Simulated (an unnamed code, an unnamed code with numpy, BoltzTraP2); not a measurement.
# SnO2 (Cassiterite): |S| of electrons against n = N_ionised, fitted and tested on a withheld row

System: SnO2 (Cassiterite), 2 Sn and 4 O in the cell, space group P4_2/mnm. Cell as run: a = 4.738, b = 4.738, c = 3.187 Å, angles 90.0, 90.0, 90.0°, 6 atoms. From the study “SnO2 (Cassiterite): polar coupling, polarons and model mobilities”.

Method: DFT LDA, scalar-relativistic, plane waves, PAW (unnamed code). Settings shared by all rows: cutoff 420 eV. The relaxation-time mobilities include in-scattering, computed again from the inputs after a first pass without it. The continuum model cannot tell whether a carrier traps itself on a few atoms, as holes do in many halides and oxides. Two models stand side by side: the polaron model dresses the carrier and counts polar modes alone, while the relaxation-time model keeps the bare mass and adds acoustic and impurity scattering, so their mobilities need not agree. Hellwarth's formula also reads low where kT is well under the phonon energy, by about 3kT/2ħω. These are closed-form models on parabolic, isotropic bands, good for trends.

Parabolic valleys; elastic rates added, polar scattering with in-scattering (Rode's ladder).

The table, with one value held back:

```csv
n = N_ionised (cm⁻³),|S| of electrons (μV/K)
1.000e15,830
1.000e16,?
1.000e17,441
1.000e18,252
1.000e19,94
1.000e20,26
```

What |S| of electrons should the row at n = N_ionised = 1.000e16 cm⁻³ hold? Fit a suitable law to the other rows.

**Law.** For a non-degenerate semiconductor the Seebeck coefficient moves by (k/e) ln 10 = 198 μV/K for each decade of carriers, a straight line in log10 n. Only rows with |S| over 200 μV/K (a picked bound, near the onset of degeneracy) and past any maximum of |S| are used. In symbols, S = c0 + c1 log10 n, with |S| of electrons in μV/K.

**Fit.** Least squares on 3 rows: the means are 16.6667 for log10 n and 507.667 for the value; the sums about the means are Sxx = 4.66667 and Sxy = -900.333. So c1 = Sxy/Sxx = -192.93 and c0 = 507.667 − c1 × 16.6667 = 3723.14.

```csv
n = N_ionised (cm⁻³),log10 n,computed,fit,computed − fit
1.000e15,15,830,829.2,0.8
1.000e17,17,441,443.3,-2.3
1.000e18,18,252,250.4,1.6
```

The slope is -193 μV/K a decade, 97 % of the non-degenerate 198.

**Prediction.** At n = N_ionised = 1.000e16 cm⁻³, log10 n = 16, so the law predicts 636.3 μV/K. The computed value is 633 μV/K, 3.3 below the prediction (0.5 % of it). The row lies between fitted rows, so this is an interpolation.

Measured cost of this study's runs, whether or not they are used above (LDA, SnO2, 6 atoms), all on 4 threads of Arm Neoverse V2, shared host:

| program | run | k-mesh | cutoff | dense mesh | runs | wall time |
| --- | --- | --- | --- | --- | --- | --- |
| unnamed code | SCF | 4×4×6 | 420 eV | – | 1 | 0.93 s |
| unnamed code | relaxation of atoms | 6×6×8 | 420 eV | – | 1 | 5.7 s |
| unnamed code | SCF, dense-mesh levels and bands, from a saved state | 6×6×8 | 420 eV | 10×10×16 | 1 | 5.7 s |
| unnamed code | SCF and states at listed k-points, from a saved state | 6×6×8 | 420 eV | – | 1 | 3.6 s |
| BoltzTraP2 | BoltzTraP2 interpolation and integration | – | – | 10×10×16 | 1 | 4.7 s |
| unnamed code | relaxation of atoms and states at listed k-points | 6×6×8 | 420 eV | – | 6 | 4.1 to 6.9 s each |
| unnamed code | DFPT phonons | 6×6×8 | 420 eV | – | 1 | 72 s |

[Launcher and loader lines and one remark on files are left out of these logs.]

[Logs are printed without paths, hosts, clocks, repeated set-up lines and the standing remarks that a program may print on its own settings, such as how far it seeks lower states.]

[Hosts, paths, dates, database ids (printed as entryN), source tags and the programs' standing remarks are cut or masked in the printed files.]
